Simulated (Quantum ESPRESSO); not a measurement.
# Phonon transport in AlAs (F-43m) with pw.x and phono3py, part 4 of 5

Aim: the lattice thermal conductivity of AlAs, from forces on displaced supercells.

What experiment has found for this phase:
- thermal conductivity 98 W/m/K near room temperature (given in “Combining the AFLOW GIBBS and Elastic Libraries to efficiently and robustly screen thermo-mechanical properties of solids”, 2017, arXiv:1611.05714)

Quantum ESPRESSO 7.5; DFT PBE, scalar-relativistic, plane waves, GBRV ultrasoft pseudopotentials.

So far. Step 3 (Finding the static equilibrium): After the last step pw.x solved the final cell once more on a basis chosen for it, which moves the energy without moving the atoms. Step 4 (Ground state at this cell): On a basis chosen for the relaxed cell the pressure is -0.011 GPa, small enough for phonons. The relaxed cell has a = 5.734 Å (conventional setting).

## 5. Zone-centre response

In a polar crystal the Born charges and ε∞ give the long-range dipole term that a finite supercell misses. They are those of this k-mesh and were not tested on a denser one; where the gap is small they converge slowly, and the LO modes with them.

Contents of ph.in:

```
phonons
 &inputph
    prefix='x',
    outdir='./tmp',
    fildyn='x.dyn',
    tr2_ph=1.0d-18,
    epsil=.true.,
 /
0.000000000 0.000000000 0.000000000
```

Contents of scf.in:

```
 &control
    calculation='scf',
    prefix='x',
    outdir='./tmp',
    pseudo_dir='./pseudo',
    tprnfor=.true.,
    tstress=.true.,
 /
 &system
    ibrav=0,
    nat=2,
    ntyp=2,
    ecutwfc=40.0,
    ecutrho=240.0,
    occupations='fixed',
    nbnd=6,
 /
 &electrons
    conv_thr=1.0d-12,
    mixing_beta=0.7,
    electron_maxstep=100,
 /
ATOMIC_SPECIES
 Al     26.9815  Al.upf
 As     74.9216  As.upf
CELL_PARAMETERS angstrom
     0.000000000    2.867000000    2.867000000
     2.867000000    0.000000000    2.867000000
     2.867000000    2.867000000    0.000000000
ATOMIC_POSITIONS crystal
 Al     0.000000000   0.000000000   0.000000000
 As     0.250000000   0.250000000   0.250000000
K_POINTS automatic
 8 8 8 0 0 0
```

Launch:

```
> OMP_NUM_THREADS=1 mpirun -n 8 ph.x -nk 8 -in ph.in > ph.out
```

Log:

```text
[banner, memory and clock lines left out]
Program PHONON v.7.5

     ./tmp/x.save/

     IMPORTANT: XC functional enforced from input :
     Exchange-correlation= PBE
                           (   1   4   3   4   0   0   0)
     Any further DFT definition will be discarded
     Please, verify this is what you really want

     G-vector sticks info

     Reading collected, re-writing distributed wavefunctions in ./tmp/

     Number and degeneracy of irreps per q-point
       N         xq(1)         xq(2)         xq(3)   N irreps
       1   0.000000000   0.000000000   0.000000000       2
        3   3

     Calculation of q =    0.0000000   0.0000000   0.0000000

     phonons

     bravais-lattice index     =            0
     lattice parameter (alat)  =       7.6620  a.u.
     unit-cell volume          =     318.0605 (a.u.)^3
     number of atoms/cell      =            2
     number of atomic types    =            2
     kinetic-energy cut-off    =      40.0000  Ry
     charge density cut-off    =     240.0000  Ry
     convergence threshold     =      1.0E-18
     beta                      =       0.7000
     number of iterations used =            4
     Exchange-correlation= PBE
                           (   1   4   3   4   0   0   0)

     celldm(1)=    7.66199  celldm(2)=    0.00000  celldm(3)=    0.00000
     celldm(4)=    0.00000  celldm(5)=    0.00000  celldm(6)=    0.00000

     crystal axes: (cart. coord. in units of alat)
               a(1) = (  0.0000  0.7071  0.7071 )
               a(2) = (  0.7071  0.0000  0.7071 )
               a(3) = (  0.7071  0.7071  0.0000 )

     reciprocal axes: (cart. coord. in units 2 pi/alat)
               b(1) = ( -0.7071  0.7071  0.7071 )
               b(2) = (  0.7071 -0.7071  0.7071 )
               b(3) = (  0.7071  0.7071 -0.7071 )

     Atoms inside the unit cell:

     Cartesian axes

     site n.  atom      mass           positions (alat units)
        1  Al     26.9815   tau(    1) = (    0.00000    0.00000    0.00000  )
        2  As     74.9216   tau(    2) = (    0.35355    0.35355    0.35355  )

     Computing dynamical matrix for
                    q = (   0.0000000   0.0000000   0.0000000 )

     25 Sym.Ops. (with q -> -q+G )

     G cutoff =  356.8902  (  19891 G-vectors)     FFT grid: ( 40, 40, 40)
     G cutoff =  237.9268  (  10969 G-vectors)  smooth grid: ( 32, 32, 32)
     number of k points=    29
                       cart. coord. in units 2pi/alat
        k(    1) = (   0.0000000   0.0000000   0.0000000), wk =   0.0039062
        k(    2) = (   0.0883883   0.0883883  -0.0883883), wk =   0.0312500
        k(    3) = (   0.1767767   0.1767767  -0.1767767), wk =   0.0312500
        k(    4) = (   0.2651650   0.2651650  -0.2651650), wk =   0.0312500
        k(    5) = (  -0.3535534  -0.3535534   0.3535534), wk =   0.0156250
        k(    6) = (   0.1767767   0.0000000   0.0000000), wk =   0.0234375
        k(    7) = (   0.2651650   0.0883883  -0.0883883), wk =   0.0937500
        k(    8) = (   0.3535534   0.1767767  -0.1767767), wk =   0.0937500
        k(    9) = (  -0.2651650  -0.4419417   0.4419417), wk =   0.0937500
        k(   10) = (  -0.1767767  -0.3535534   0.3535534), wk =   0.0937500
        k(   11) = (  -0.0883883  -0.2651650   0.2651650), wk =   0.0937500
        k(   12) = (   0.0000000  -0.1767767   0.1767767), wk =   0.0468750
        k(   13) = (   0.3535534   0.0000000   0.0000000), wk =   0.0234375
        k(   14) = (   0.4419417   0.0883883  -0.0883883), wk =   0.0937500
        k(   15) = (  -0.1767767  -0.5303301   0.5303301), wk =   0.0937500
        k(   16) = (  -0.0883883  -0.4419417   0.4419417), wk =   0.0937500
[...]
k(   22) = (   0.3535534   0.1767767   0.0000000), wk =   0.0937500
        k(   23) = (  -0.2651650  -0.4419417   0.6187184), wk =   0.1875000
        k(   24) = (  -0.1767767  -0.3535534   0.5303301), wk =   0.0937500
        k(   25) = (  -0.1767767  -0.5303301   0.7071068), wk =   0.0937500
        k(   26) = (  -0.0883883  -0.4419417   0.6187184), wk =   0.1875000
        k(   27) = (   0.0000000  -0.3535534   0.5303301), wk =   0.0937500
        k(   28) = (  -0.7071068   0.1767767  -0.0000000), wk =   0.0468750
        k(   29) = (  -0.7071068   0.3535534   0.0000000), wk =   0.0234375

     PseudoPot. # 1 for Al read from file:
     ./pseudo/Al.upf
     Pseudo is Ultrasoft + core correction, Zval =  3.0
     Using radial grid of  893 points,  3 beta functions with:
                l(1) =   0
                l(2) =   1
                l(3) =   2
     Q(r) pseudized with  8 coefficients,  rinner =    0.900   0.900   0.900
                                                       0.900   0.900

     PseudoPot. # 2 for As read from file:
     ./pseudo/As.upf
     Pseudo is Ultrasoft + core correction, Zval =  5.0
     Using radial grid of  875 points,  6 beta functions with:
                l(1) =   0
                l(2) =   0
                l(3) =   1
                l(4) =   1
                l(5) =   2
                l(6) =   2
     Q(r) pseudized with  8 coefficients,  rinner =    1.300   1.300   1.300
                                                       1.300   1.300

     Mode symmetry, T_d (-43m)  point group:

     Electric field:
     Dielectric constant
     Born effective charges as d Force / d E

     Atomic displacements:
     There are    2 irreducible representations

     Representation     1      3 modes -  To be done

     Representation     2      3 modes -  To be done

     Alpha used in Ewald sum =   2.5000

     Electric Fields Calculation

      thresh= 1.000E-02 alpha_mix =  0.700 |ddv_scf|^2 =  2.530E-07

      thresh= 5.030E-05 alpha_mix =  0.700 |ddv_scf|^2 =  1.550E-08

      thresh= 1.245E-05 alpha_mix =  0.700 |ddv_scf|^2 =  9.403E-10

      thresh= 3.066E-06 alpha_mix =  0.700 |ddv_scf|^2 =  6.677E-12

      thresh= 2.584E-07 alpha_mix =  0.700 |ddv_scf|^2 =  1.236E-14

      thresh= 1.112E-08 alpha_mix =  0.700 |ddv_scf|^2 =  6.290E-16

      thresh= 2.508E-09 alpha_mix =  0.700 |ddv_scf|^2 =  2.890E-18

      thresh= 1.700E-10 alpha_mix =  0.700 |ddv_scf|^2 =  2.097E-19

     End of electric fields calculation

          Dielectric constant in cartesian axis

          (      10.136612664      -0.000000000       0.000000000 )
          (      -0.000000000      10.136612664       0.000000000 )
          (       0.000000000       0.000000000      10.136612664 )

          Effective charges (d Force / dE) in cartesian axis without acoustic sum rule applied (asr)

           atom    1  Al    Mean Z*:        2.13810
      Ex  (        2.13810       -0.00000        0.00000 )
      Ey  (       -0.00000        2.13810       -0.00000 )
      Ez  (       -0.00000        0.00000        2.13810 )
           atom    2  As    Mean Z*:       -2.21468
      Ex  (       -2.21468       -0.00000       -0.00000 )
      Ey  (       -0.00000       -2.21468        0.00000 )
      Ez  (        0.00000        0.00000       -2.21468 )

          Effective charges Sum: Mean:       -0.07658
             -0.07658       -0.00000        0.00000
             -0.00000       -0.07658        0.00000
             -0.00000        0.00000       -0.07658

          Effective charges (d Force / dE) in cartesian axis with asr applied:
           atom    1  Al    Mean Z*:        2.17639
      E*x (        2.17639        0.00000        0.00000 )
      E*y (        0.00000        2.17639       -0.00000 )
      E*z (       -0.00000       -0.00000        2.17639 )
           atom    2  As    Mean Z*:       -2.17639
      E*x (       -2.17639       -0.00000       -0.00000 )
      E*y (       -0.00000       -2.17639        0.00000 )
      E*z (        0.00000        0.00000       -2.17639 )

     Representation #   1 modes #   1   2   3

     Self-consistent Calculation

      thresh= 1.000E-02 alpha_mix =  0.700 |ddv_scf|^2 =  5.114E-08

      thresh= 2.261E-05 alpha_mix =  0.700 |ddv_scf|^2 =  3.067E-09

      thresh= 5.538E-06 alpha_mix =  0.700 |ddv_scf|^2 =  1.314E-10

      thresh= 1.146E-06 alpha_mix =  0.700 |ddv_scf|^2 =  1.096E-12

      thresh= 1.047E-07 alpha_mix =  0.700 |ddv_scf|^2 =  1.708E-14

      thresh= 1.307E-08 alpha_mix =  0.700 |ddv_scf|^2 =  4.735E-16

      thresh= 2.176E-09 alpha_mix =  0.700 |ddv_scf|^2 =  3.620E-18

      thresh= 1.903E-10 alpha_mix =  0.700 |ddv_scf|^2 =  1.668E-19

     End of self-consistent calculation

     Convergence has been achieved

     Representation #   2 modes #   4   5   6

     Self-consistent Calculation

      thresh= 1.000E-02 alpha_mix =  0.700 |ddv_scf|^2 =  1.090E-08

      thresh= 1.044E-05 alpha_mix =  0.700 |ddv_scf|^2 =  9.052E-10

      thresh= 3.009E-06 alpha_mix =  0.700 |ddv_scf|^2 =  3.336E-12

      thresh= 1.826E-07 alpha_mix =  0.700 |ddv_scf|^2 =  1.541E-13

      thresh= 3.926E-08 alpha_mix =  0.700 |ddv_scf|^2 =  6.452E-15

      thresh= 8.032E-09 alpha_mix =  0.700 |ddv_scf|^2 =  5.129E-17

      thresh= 7.162E-10 alpha_mix =  0.700 |ddv_scf|^2 =  1.216E-18

      thresh= 1.103E-10 alpha_mix =  0.700 |ddv_scf|^2 =  5.056E-20

     End of self-consistent calculation

     Convergence has been achieved

     Number of q in the star =    1
     List of q in the star:
          1   0.000000000   0.000000000   0.000000000

          Dielectric constant in cartesian axis

          (      10.136612664      -0.000000000       0.000000000 )
          (      -0.000000000      10.136612664       0.000000000 )
          (       0.000000000       0.000000000      10.136612664 )

          Effective charges (d Force / dE) in cartesian axis without acoustic sum rule applied (asr)

           atom    1  Al    Mean Z*:        2.13810
      Ex  (        2.13810       -0.00000        0.00000 )
      Ey  (       -0.00000        2.13810       -0.00000 )
      Ez  (       -0.00000        0.00000        2.13810 )
           atom    2  As    Mean Z*:       -2.21468
      Ex  (       -2.21468       -0.00000       -0.00000 )
      Ey  (       -0.00000       -2.21468        0.00000 )
      Ez  (        0.00000        0.00000       -2.21468 )

          Effective charges Sum: Mean:       -0.07658
             -0.07658       -0.00000        0.00000
             -0.00000       -0.07658        0.00000
             -0.00000        0.00000       -0.07658

          Effective charges (d Force / dE) in cartesian axis with asr applied:
           atom    1  Al    Mean Z*:        2.17639
      E*x (        2.17639        0.00000        0.00000 )
      E*y (        0.00000        2.17639       -0.00000 )
      E*z (       -0.00000       -0.00000        2.17639 )
           atom    2  As    Mean Z*:       -2.17639
      E*x (       -2.17639       -0.00000       -0.00000 )
      E*y (       -0.00000       -2.17639        0.00000 )
      E*z (        0.00000        0.00000       -2.17639 )

     Diagonalizing the dynamical matrix

     q = (    0.000000000   0.000000000   0.000000000 )

 **************************************************************************
     freq (    1) =      -0.089981 [THz] =      -3.001432 [cm-1]
     freq (    2) =      -0.089981 [THz] =      -3.001432 [cm-1]
     freq (    3) =      -0.089981 [THz] =      -3.001432 [cm-1]
     freq (    4) =      10.387256 [THz] =     346.481562 [cm-1]
     freq (    5) =      10.387256 [THz] =     346.481562 [cm-1]
     freq (    6) =      10.387256 [THz] =     346.481562 [cm-1]
 **************************************************************************

     Mode symmetry, T_d (-43m)  point group:

     freq (   1-   3) =         -3.0  [cm-1]   --> T_2  G_15 P_4   I+R
     freq (   4-   6) =        346.5  [cm-1]   --> T_2  G_15 P_4   I+R
```

Run time: 17 s. Hardware: 8 MPI ranks of Arm Neoverse V2, shared host; 2.3 min of CPU time.

Numbers from this step:

- Γ frequencies: -3, -3, -3, 346.5, 346.5, 346.5 cm⁻¹ (negative: imaginary)
- Γ symmetry: T_2 G_15 P_4 I+R, T_2 G_15 P_4 I+R, T_2 G_15 P_4 I+R, T_2 G_15 P_4 I+R, T_2 G_15 P_4 I+R, T_2 G_15 P_4 I+R

ε∞:

```
10.14  0.00  0.00
 0.00 10.14  0.00
 0.00  0.00 10.14
```

Born charge (rows field, columns displacement), before the sum rule (e), principal values of the symmetric part by kind of site:

| atom | atoms with these values | low | middle | high | mean |
| --- | --- | --- | --- | --- | --- |
| Al1 | 1 | 2.14 | 2.14 | 2.14 | 2.14 |
| As2 | 1 | -2.21 | -2.21 | -2.21 | -2.21 |

In full for As2:

```
-2.21  0.00  0.00
 0.00 -2.21  0.00
 0.00  0.00 -2.21
```

The Born charges sum to zero within 0.077 e; the rest is removed before use. Acoustic frequencies in this log differ from zero by the error of the sum rule, which ph.x does not impose.

(Part 4 of 5 ends here.)

[Logs are printed without paths, hosts, clocks, repeated set-up lines and the standing remarks that a program may print on its own settings, such as how far it seeks lower states.]

[Hosts, paths, dates, database ids (printed as entryN), source tags and the programs' standing remarks are cut or masked in the printed files.]

[A step with changed settings may run another functional than the one named; its input shows which.]

[Of the runs on displaced cells, only some may be shown.]
